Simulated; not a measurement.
**Ca_Mg (site 1) in CaMg3Si4O12 (C2), charge 0**

One charge state (0) of a antisite in CaMg3Si4O12 (C2), run in a cell of 80 host atoms with 1 Mg taken out and 1 Ca put in.

Main program and level: unnamed code; plane-wave PAW DFT, PBEsol; relaxation and single points of a defect supercell.

**1. Starting point**

The cell holds 80 atoms: 5 Ca, 11 Mg, 16 Si and 48 O. Its edges and angles: a = 10.321 Å, b = 9.607 Å, c = 13.176 Å, α = 51.0°, β = 61.9°, γ = 82.7°. It derives from CaMg3Si4O12 (space group C2). Nearest the centre at fractional (0.548, 0.452, 0.548): Ca12 at 0.00 Å, O64 at 2.02 Å, O60 at 2.02 Å, O35 at 2.07 Å, O38 at 2.07 Å, O46 at 2.16 Å, O43 at 2.16 Å, Mg6 at 3.11 Å.

Screening for the image-charge correction: ε∞ = principal values (2.94, 2.96, 3.04), ε0 = principal values (7.02, 8.02, 8.51), from a response run on this crystal (DFPT, PBEsol) at that run's own cell.

The cell's shortest repeat is 9.6 Å.

**2. Relaxing the atoms, PBEsol**

Random displacements of about 0.05 Å break the site symmetry at the start, so that the relaxation can reach a distorted minimum if there is one. Forces are taken at one point at (¼, ¼, ¼).

q0.relax/input.yaml

```yaml
crystal:
  lattice:
    - [-1.56522574, 8.88673613, 5.01060885]
    - [8.16220748, 0.0, 5.06687067]
    - [9.72743322, 8.88673613, 0.05626182]
  atoms:
    - { symbol: Ca, position: [0.40057932, 0.09942068, 0.40057932] }
    - { symbol: Ca, position: [0.40057932, 0.09942068, 0.90057932] }
    - { symbol: Ca, position: [0.90057932, 0.59942068, 0.40057932] }
    - { symbol: Ca, position: [0.90057932, 0.59942068, 0.90057932] }
    - { symbol: Mg, position: [0.20434025, 0.29565975, 0.20434025] }
    - { symbol: Mg, position: [0.20434025, 0.29565975, 0.70434025] }
    - { symbol: Mg, position: [0.70434025, 0.79565975, 0.20434025] }
    - { symbol: Mg, position: [0.70434025, 0.79565975, 0.70434025] }
    - { symbol: Mg, position: [0.04814516, 0.95185484, 0.04814516] }
    - { symbol: Mg, position: [0.04814516, 0.95185484, 0.54814516] }
    - { symbol: Mg, position: [0.54814516, 0.45185484, 0.04814516] }
    - { symbol: Mg, position: [0.54814516, 0.45185484, 0.54814516] }
    - { symbol: Mg, position: [0.37229638, 0.62770362, 0.37229638] }
    - { symbol: Mg, position: [0.37229638, 0.62770362, 0.87229638] }
    - { symbol: Mg, position: [0.87229638, 0.12770362, 0.37229638] }
    - { symbol: Mg, position: [0.87229638, 0.12770362, 0.87229638] }
    - { symbol: Si, position: [0.14703778, 0.34875196, 0.44414835] }
    - { symbol: Si, position: [0.14703778, 0.34875196, 0.94414835] }
    - { symbol: Si, position: [0.64703778, 0.84875196, 0.44414835] }
    - { symbol: Si, position: [0.64703778, 0.84875196, 0.94414835] }
    - { symbol: Si, position: [0.44414835, 0.06006191, 0.14703778] }
    - { symbol: Si, position: [0.44414835, 0.06006191, 0.64703778] }
    - { symbol: Si, position: [0.94414835, 0.56006191, 0.14703778] }
    - { symbol: Si, position: [0.94414835, 0.56006191, 0.64703778] }
    - { symbol: Si, position: [0.10340743, 0.90791398, 0.30247224] }
    - { symbol: Si, position: [0.10340743, 0.90791398, 0.80247224] }
    - { symbol: Si, position: [0.60340743, 0.40791398, 0.30247224] }
    - { symbol: Si, position: [0.60340743, 0.40791398, 0.80247224] }
    - { symbol: Si, position: [0.30247224, 0.68620635, 0.10340743] }
    - { symbol: Si, position: [0.30247224, 0.68620635, 0.60340743] }
    - { symbol: Si, position: [0.80247224, 0.18620635, 0.10340743] }
    - { symbol: Si, position: [0.80247224, 0.18620635, 0.60340743] }
    - { symbol: O, position: [0.18391684, 0.2127018, 0.4063647] }
    - { symbol: O, position: [0.18391684, 0.2127018, 0.9063647] }
    - { symbol: O, position: [0.68391684, 0.7127018, 0.4063647] }
    - { symbol: O, position: [0.68391684, 0.7127018, 0.9063647] }
    - { symbol: O, position: [0.4063647, 0.19701666, 0.18391684] }
    - { symbol: O, position: [0.4063647, 0.19701666, 0.68391684] }
    - { symbol: O, position: [0.9063647, 0.69701666, 0.18391684] }
    - { symbol: O, position: [0.9063647, 0.69701666, 0.68391684] }
    - { symbol: O, position: [0.06554872, 0.04019463, 0.3446763] }
    - { symbol: O, position: [0.06554872, 0.04019463, 0.8446763] }
    - { symbol: O, position: [0.56554872, 0.54019463, 0.3446763] }
    - { symbol: O, position: [0.56554872, 0.54019463, 0.8446763] }
    - { symbol: O, position: [0.3446763, 0.54958035, 0.06554872] }
    - { symbol: O, position: [0.3446763, 0.54958035, 0.56554872] }
    - { symbol: O, position: [0.8446763, 0.04958035, 0.06554872] }
    - { symbol: O, position: [0.8446763, 0.04958035, 0.56554872] }
    - { symbol: O, position: [0.23958827, 0.37304052, 0.00408905] }
    - { symbol: O, position: [0.23958827, 0.37304052, 0.50408905] }
    - { symbol: O, position: [0.73958827, 0.87304052, 0.00408905] }
    - { symbol: O, position: [0.73958827, 0.87304052, 0.50408905] }
    - { symbol: O, position: [0.00408905, 0.38328216, 0.23958827] }
    - { symbol: O, position: [0.00408905, 0.38328216, 0.73958827] }
    - { symbol: O, position: [0.50408905, 0.88328216, 0.23958827] }
    - { symbol: O, position: [0.50408905, 0.88328216, 0.73958827] }
    - { symbol: O, position: [0.01344268, 0.90595329, 0.23249688] }
    - { symbol: O, position: [0.01344268, 0.90595329, 0.73249688] }
    - { symbol: O, position: [0.51344268, 0.40595329, 0.23249688] }
    - { symbol: O, position: [0.51344268, 0.40595329, 0.73249688] }
    - { symbol: O, position: [0.23249688, 0.84810715, 0.01344268] }
    - { symbol: O, position: [0.23249688, 0.84810715, 0.51344268] }
    - { symbol: O, position: [0.73249688, 0.34810715, 0.01344268] }
    - { symbol: O, position: [0.73249688, 0.34810715, 0.51344268] }
    - { symbol: O, position: [0.45978569, 0.79368823, 0.05974129] }
    - { symbol: O, position: [0.45978569, 0.79368823, 0.55974129] }
    - { symbol: O, position: [0.95978569, 0.29368823, 0.05974129] }
    - { symbol: O, position: [0.95978569, 0.29368823, 0.55974129] }
    - { symbol: O, position: [0.05974129, 0.68678478, 0.45978569] }
    - { symbol: O, position: [0.05974129, 0.68678478, 0.95978569] }
    - { symbol: O, position: [0.55974129, 0.18678478, 0.45978569] }
    - { symbol: O, position: [0.55974129, 0.18678478, 0.95978569] }
    - { symbol: O, position: [0.28693546, 0.96796815, 0.1809872] }
    - { symbol: O, position: [0.28693546, 0.96796815, 0.6809872] }
    - { symbol: O, position: [0.78693546, 0.46796815, 0.1809872] }
    - { symbol: O, position: [0.78693546, 0.46796815, 0.6809872] }
    - { symbol: O, position: [0.1809872, 0.56410919, 0.28693546] }
    - { symbol: O, position: [0.1809872, 0.56410919, 0.78693546] }
    - { symbol: O, position: [0.6809872, 0.06410919, 0.28693546] }
    - { symbol: O, position: [0.6809872, 0.06410919, 0.78693546] }
  supercell: [1, 1, 1]
  defects: [{ substitution: { at: 11, symbol: Ca } }]
basis:
  ecutwfc: 420
  xc_grid: 2
hamiltonian:
  xc: pbesol
kpoints:
  mp_grid: { grid: [1, 1, 1], shift: [0.25, 0.25, 0.25] }
scf:
  occupations: { method: fixed }
  max_iter: 60
output:
  forces: true
  charged_corrections:
    epsilon: [[2.95, 0.0, 0.03], [0.0, 2.96, 0.0], [0.03, 0.0, 3.03]]
    static_epsilon: [[8.32, 0.0, -0.49], [0.0, 8.02, 0.0], [-0.49, 0.0, 7.21]]
relax:
  f_tol: 0.02
  max_steps: 80
  random_displacement: { amplitude: 0.05, seed: 352 }
checkpoint:
  write: "../q0.relax.run"
  compress: false
  write_wavefunctions: true
  write_every: 100000
```

Run with:

```sh
$ dft run input.yaml --threads 4 --pin off --max-ram 7536MiB --backend cpu --events-out ev --progress --plain --runs-dir out
```

Numbers of over 12 decimals in the logs are rounded to 6 here.

The program printed:

```text
[... repeated set-up lines and file paths are left out, and long positions are rounded to six places ...]
Engine: dft, aarch64-unknown-linux-gnu
Pseudopotentials: kind: paw
Pseudopotential: Ca, paw, valence charge 10, recommended cutoff 420 eV (normal), Ca.paw
Pseudopotential: Mg, paw, valence charge 10, recommended cutoff 420 eV (normal), Mg.paw
Pseudopotential: Si, paw, valence charge 4, recommended cutoff 420 eV (normal), Si.paw
Pseudopotential: O, paw, valence charge 6, recommended cutoff 420 eV (normal), O.paw
Functional definition: PBEsol
  exchange = pbesol_x
  correlation = pbesol_c
Crystal: 80 atoms, lattice volume = 867.851 Å³
Basis set: ecut = 420 eV, 16945 PW (Γ), exchange–correlation on 144×144×180 points (8 copies of the dense FFT grid, shifted against one another)
Bands: 336, of which v1, the nominal top of the filled ones, is band 256 counted from 1 (255 counted from 0)
Symmetry: 1 space group operations
k-points: 1
Non-local potential: Ca, projectors of the file, l = 0: 3, l = 1: 2, l = 2: 2
Non-local potential: Mg, projectors of the file, l = 0: 3, l = 1: 2, l = 2: 1
Non-local potential: Si, projectors of the file, l = 0: 2, l = 1: 2, l = 2: 2
Non-local potential: O, projectors of the file, l = 0: 2, l = 1: 2, l = 2: 1
PAW form: soft (Blöchl's): semilocal exchange-correlation on the pseudo side does not see the compensation charge
PAW frozen core: Ca, regenerated for the run's functional, and the local potential with it (the file was generated under x = pbe(κ = 0.804, μ = 0.219515), c = pbe(β = 0.066725))
PAW frozen core: Mg, regenerated for the run's functional, and the local potential with it (the file was generated under x = pbe(κ = 0.804, μ = 0.219515), c = pbe(β = 0.066725))
PAW frozen core: Si, regenerated for the run's functional, and the local potential with it (the file was generated under x = pbe(κ = 0.804, μ = 0.219515), c = pbe(β = 0.066725))
PAW frozen core: O, regenerated for the run's functional, and the local potential with it (the file was generated under x = pbe(κ = 0.804, μ = 0.219515), c = pbe(β = 0.066725))
PAW one-centre angular grid: Ca, 110 points (default); XC on 64 Gauss nodes
PAW one-centre angular grid: Mg, 110 points (default); XC on 64 Gauss nodes
PAW one-centre angular grid: Si, 110 points (default); XC on 64 Gauss nodes
PAW one-centre angular grid: O, 110 points (default); XC on 64 Gauss nodes
Initial density: superposition of atomic densities (neutral atoms: chi_scale 0, normalization atom), corrected by the library's trained network
Initial wavefunctions: pseudopotential atomic-orbital guess
Functional: x = pbesol(κ = 0.804, μ = 0.123457), c = pbesol(β = 0.046)
SCF iter   1: F=—  HF=-66974.420044 eV  |F-HF|=—  |Δ(HF+E_count)|=         —  Δρ=1.37e-2  dr2=1.27e0  ethr=1.77e-3  ⟨swp⟩=6.0  Hψ=1041  notcnv=0  defer=78
preconditioner: auto → Resta (q_TF=auto, 2.499 Å⁻¹)  ε∞=3.4  [insulator: Δε(μ)=4.811 eV  Ē_g=16.467 eV  n_scr=224 (ndim 8)  ℏωp=25.6 eV  f_vac=0.006  ε∞_Penn≈3.4]
SCF iter   2: F=—  HF=-66974.061515 eV  |F-HF|=—  |Δ(HF+E_count)|=   3.59e-1  Δρ=2.16e-3  dr2=2.04e-2  ethr=2.48e-4  ⟨swp⟩=2.0  Hψ=498  notcnv=0  defer=78
SCF iter   3: F=—  HF=-66974.060138 eV  |F-HF|=—  |Δ(HF+E_count)|=   1.38e-3  Δρ=1.05e-3  dr2=6.94e-3  ethr=3.99e-6  ⟨swp⟩=2.0  Hψ=471  notcnv=0  defer=78
SCF iter   4: F=—  HF=-66974.061658 eV  |F-HF|=—  |Δ(HF+E_count)|=   1.52e-3  Δρ=7.48e-4  dr2=3.77e-3  ethr=1.35e-6  ⟨swp⟩=2.0  Hψ=415  notcnv=0  defer=78
SCF iter   5: F=—  HF=-66974.061123 eV  |F-HF|=—  |Δ(HF+E_count)|=   5.36e-4  Δρ=1.51e-4  dr2=1.99e-4  ethr=7.36e-7  ⟨swp⟩=2.0  Hψ=409  notcnv=0  defer=78
SCF iter   6: F=—  HF=-66974.061157 eV  |F-HF|=—  |Δ(HF+E_count)|=   3.48e-5  Δρ=3.37e-5  dr2=1.05e-5  ethr=3.88e-8  ⟨swp⟩=2.0  Hψ=515  notcnv=0  defer=78
SCF iter   7: F=-66974.061161 eV  HF=-66974.061162 eV  |F-HF|=1.13e-6  |Δ(HF+E_count)|=   4.48e-6  Δρ=1.82e-5  dr2=2.32e-6  ethr=1.95e-9  ⟨swp⟩=4.0  Hψ=1008  notcnv=0
SCF 1 converged in 7 iterations: F = -66974.061161 eV  dr2 = 2.32e-6
  greatest PAW one-centre occupation: 1.000 electrons in one spin orbital (limit 2), on the Mg atom at site 8 (counted from 0), in its partial waves of l = 0
relax step   1: F+E_penalty+E_count = -66974.06116073 eV  Δ(F+E_penalty+E_count) = +0.000e0 eV  max|allowed force component| = 3.474e0 eV/Å  Δτ_max = 0.0000 Å  (7 SCF iters, dr2 threshold 1.00e-5 eV, accepted)
[... the SCF cycles and remarks between the steps are left out from here to the last step ...]
relax step   2: F+E_penalty+E_count = -66976.28953489 eV  Δ(F+E_penalty+E_count) = -2.228e0 eV  max|allowed force component| = 2.229e0 eV/Å  Δτ_max = 0.1173 Å  (6 SCF iters, dr2 threshold 1.00e-4 eV, accepted)
relax step   3: F+E_penalty+E_count = -66977.25049855 eV  Δ(F+E_penalty+E_count) = -9.610e-1 eV  max|allowed force component| = 1.628e-1 eV/Å  Δτ_max = 0.1066 Å  (6 SCF iters, dr2 threshold 1.00e-4 eV, accepted)
relax step   4: F+E_penalty+E_count = -66977.26904620 eV  Δ(F+E_penalty+E_count) = -1.855e-2 eV  max|allowed force component| = 1.431e-1 eV/Å  Δτ_max = 0.0538 Å  (7 SCF iters, dr2 threshold 1.66e-6 eV, accepted)
relax step   5: F+E_penalty+E_count = -66977.27524378 eV  Δ(F+E_penalty+E_count) = -6.198e-3 eV  max|allowed force component| = 1.520e-2 eV/Å  Δτ_max = 0.0131 Å  (6 SCF iters, dr2 threshold 1.28e-6 eV, accepted)
iter 1 solved again at ethr=5.50e-11 eV; its pass at ethr=3.10e-3 eV (dr2=2.82e-7 eV) is discarded
SCF iter   1: F=—  HF=-66977.275189 eV  |F-HF|=—  |Δ(HF+E_count)|=         —  Δρ=6.72e-6  dr2=2.86e-7  ethr=5.50e-11  ⟨swp⟩=1.0  Hψ=756  notcnv=0  defer=76
SCF iter   2: F=-66977.275244 eV  HF=-66977.275244 eV  |F-HF|=1.06e-8  |Δ(HF+E_count)|=   5.45e-5  Δρ=1.68e-6  dr2=2.74e-8  ethr=1.95e-11  ⟨swp⟩=3.0  Hψ=1068  notcnv=0
SCF 6 converged in 2 iterations: F = -66977.275244 eV  dr2 = 2.74e-8
relax step   6: F+E_penalty+E_count = -66977.27524393 eV  Δ(F+E_penalty+E_count) = -1.422e-7 eV  max|allowed force component| = 1.516e-2 eV/Å  Δτ_max = 0.0000 Å  (2 SCF iters, accepted)
NSCF: frozen V_eff on 1 k-points
the band table was solved once a step of the walk had ended and its energy, with any forces and stress, was formed, with the checks that follow a solve (1541 applications of the Hamiltonian). They found nothing against the state; [...]
SCF converged after 2 iterations
Free energy (F): -66977.275244 eV
Harris-Foulkes:  -66977.275244 eV  (|F-HF|=1.06e-8)
Internal energy: -66977.275244 eV  (E = F + TS)
E sigma→0 (E₀):  -66977.275244 eV
Fermi energy:    5.790237 eV
--- Per-component energies (eV) ---
  E_band       = -4538.154911
  E_kinetic    = 11507.137157
  E_local      = -38889.071880  (includes V_loc(G=0)·N_el)
  E_nonlocal   = 4085.393056
  E_hartree    = 13873.407784
  E_xc         = -5431.138669
  E_vxc        = -6583.948972  (∫ρ·V_xc dr)
  E_paw        = -22604.186645  (= ΣΔE_a)
  E_vpaw       = -2404.602231  (= ΣTr[D̂ρ^β])
  E_aug_tail   = 0.121353  (compensation charges beyond the density's cutoff)
  E_ewald      = -29522.377646
  E_core_change = 3.440247  (= ΣΔE_core)
  E_smearing   = -0.000000  (= −TS)
  E_closure    = 0.000000  (closes the sum)
  Σ components = -66977.275244   (vs F -66977.275244, Δ=0.00e0)
--- Forces (eV/Å), atoms counted from 1 ---
  atom   1  Ca    -0.00085775     0.00193222    -0.00348575
  atom   2  Ca     0.00125075    -0.00200992    -0.00934523
  [... 3 atoms left out ...]
  atom   6  Mg     0.00108869     0.00104554    -0.00810850
  atom   7  Mg     0.00193659     0.00171217     0.00724108
  [... 4 atoms left out ...]
  atom  12  Ca     0.00113395     0.00023146    -0.00015337
  atom  13  Mg    -0.00075799    -0.00084360     0.00117489
  [... 21 atoms left out ...]
  atom  35  O     -0.00250839     0.00215064    -0.00116188
  [... 2 atoms left out ...]
  atom  38  O      0.00244429     0.00478464     0.00226950
  [... 4 atoms left out ...]
  atom  43  O     -0.00063143     0.00262044    -0.00094870
  [... 2 atoms left out ...]
  atom  46  O      0.00111497     0.00298064    -0.00077177
  [... 13 atoms left out ...]
  atom  60  O     -0.00117145     0.00359326     0.00045238
  [... 3 atoms left out ...]
  atom  64  O      0.00111956     0.00142794     0.00020437
  [... 16 atoms left out ...]
  max |Σ_I F_I| component: 4.73e-5 eV/Å
--- Band table (eV) ---
  k-point 0: bands = ["-66.8070", "-66.7535", "-66.7535", "-66.7182", [... 328 left out ...] "16.8113", "16.8456", "16.9221", "16.9576"]
--- Relaxed structure (6 steps of the walk, 6 accepted, 0 SCFs on fresh bases) ---
  F+E_penalty+E_count = -66977.27524393 eV   max|allowed force component| = 1.516e-2 eV/Å
  atoms:
    - { symbol: Ca, position: [0.400628, 0.098791, 0.401000] }
    - { symbol: Ca, position: [0.392906, 0.093055, 0.911152] }
    [... 3 atoms left out ...]
    - { symbol: Mg, position: [0.199852, 0.293148, 0.706182] }
    - { symbol: Mg, position: [0.705875, 0.799925, 0.200165] }
    [... 4 atoms left out ...]
    - { symbol: Ca, position: [0.548218, 0.451222, 0.548597] }
    - { symbol: Mg, position: [0.368168, 0.631241, 0.368541] }
    [... 21 atoms left out ...]
    - { symbol: O, position: [0.700790, 0.729806, 0.393458] }
    [... 2 atoms left out ...]
    - { symbol: O, position: [0.393293, 0.175146, 0.701028] }
    [... 4 atoms left out ...]
    - { symbol: O, position: [0.564621, 0.551795, 0.330383] }
    [... 2 atoms left out ...]
    - { symbol: O, position: [0.329940, 0.552363, 0.564981] }
    [... 13 atoms left out ...]
    - { symbol: O, position: [0.502187, 0.397971, 0.751283] }
    [... 3 atoms left out ...]
    - { symbol: O, position: [0.750913, 0.347812, 0.502535] }
    [... 16 atoms left out ...]
```

Run time: 72 s. Hardware: 4 threads of Arm Neoverse V2, shared host; peak memory 2 GiB.

Relaxation path:

```tsv
step	energy less that of the first step (eV)	largest force component (eV/Å)
1	0.0000	3.4744
2	-2.2284	2.2286
3	-3.1893	0.1628
4	-3.2079	0.1431
5	-3.2141	0.0152
6	-3.2141	0.0152
```

The atoms that moved most (Å, from the sites as typed, ahead of the random displacement, the mean shift of all atoms taken out):

```tsv
atom	dx	dy	dz	length
O60	0.137	0.064	-0.093	0.177
O35	-0.011	0.033	0.174	0.177
O64	-0.136	0.064	0.093	0.177
O38	0.010	0.033	-0.172	0.176
O46	0.042	-0.138	-0.057	0.155
O43	-0.042	-0.138	0.057	0.155
Ca3	-0.065	0.023	0.067	0.096
Ca2	0.064	0.023	-0.067	0.096
```

The largest force component ends at 0.0152 eV/Å, within the tolerance of 0.02 eV/Å. The energy fell by 3.21 eV, counted from the randomly displaced start.

Neighbours of Ca12 at the end:

```tsv
atom	distance (Å)
O60	2.183
O64	2.183
O38	2.230
O35	2.230
O43	2.305
O46	2.306
Mg6	3.152
Mg7	3.152
Mg13	3.200
```

(Continued in part 2 of 2.)

[Logs are printed without paths, hosts, clocks, repeated set-up lines and the standing remarks that a program may print on its own settings, such as how far it seeks lower states.]

[Hosts, paths, dates, database ids (printed as entryN), source tags and the programs' standing remarks are cut or masked in the printed files.]

[A defect's name tells the site on which it was built; relaxed atoms can leave that site.]

[For some hosts the program warned that the k-mesh of the response run may be too coarse for force constants and the static dielectric constant; such warnings are not shown here.]
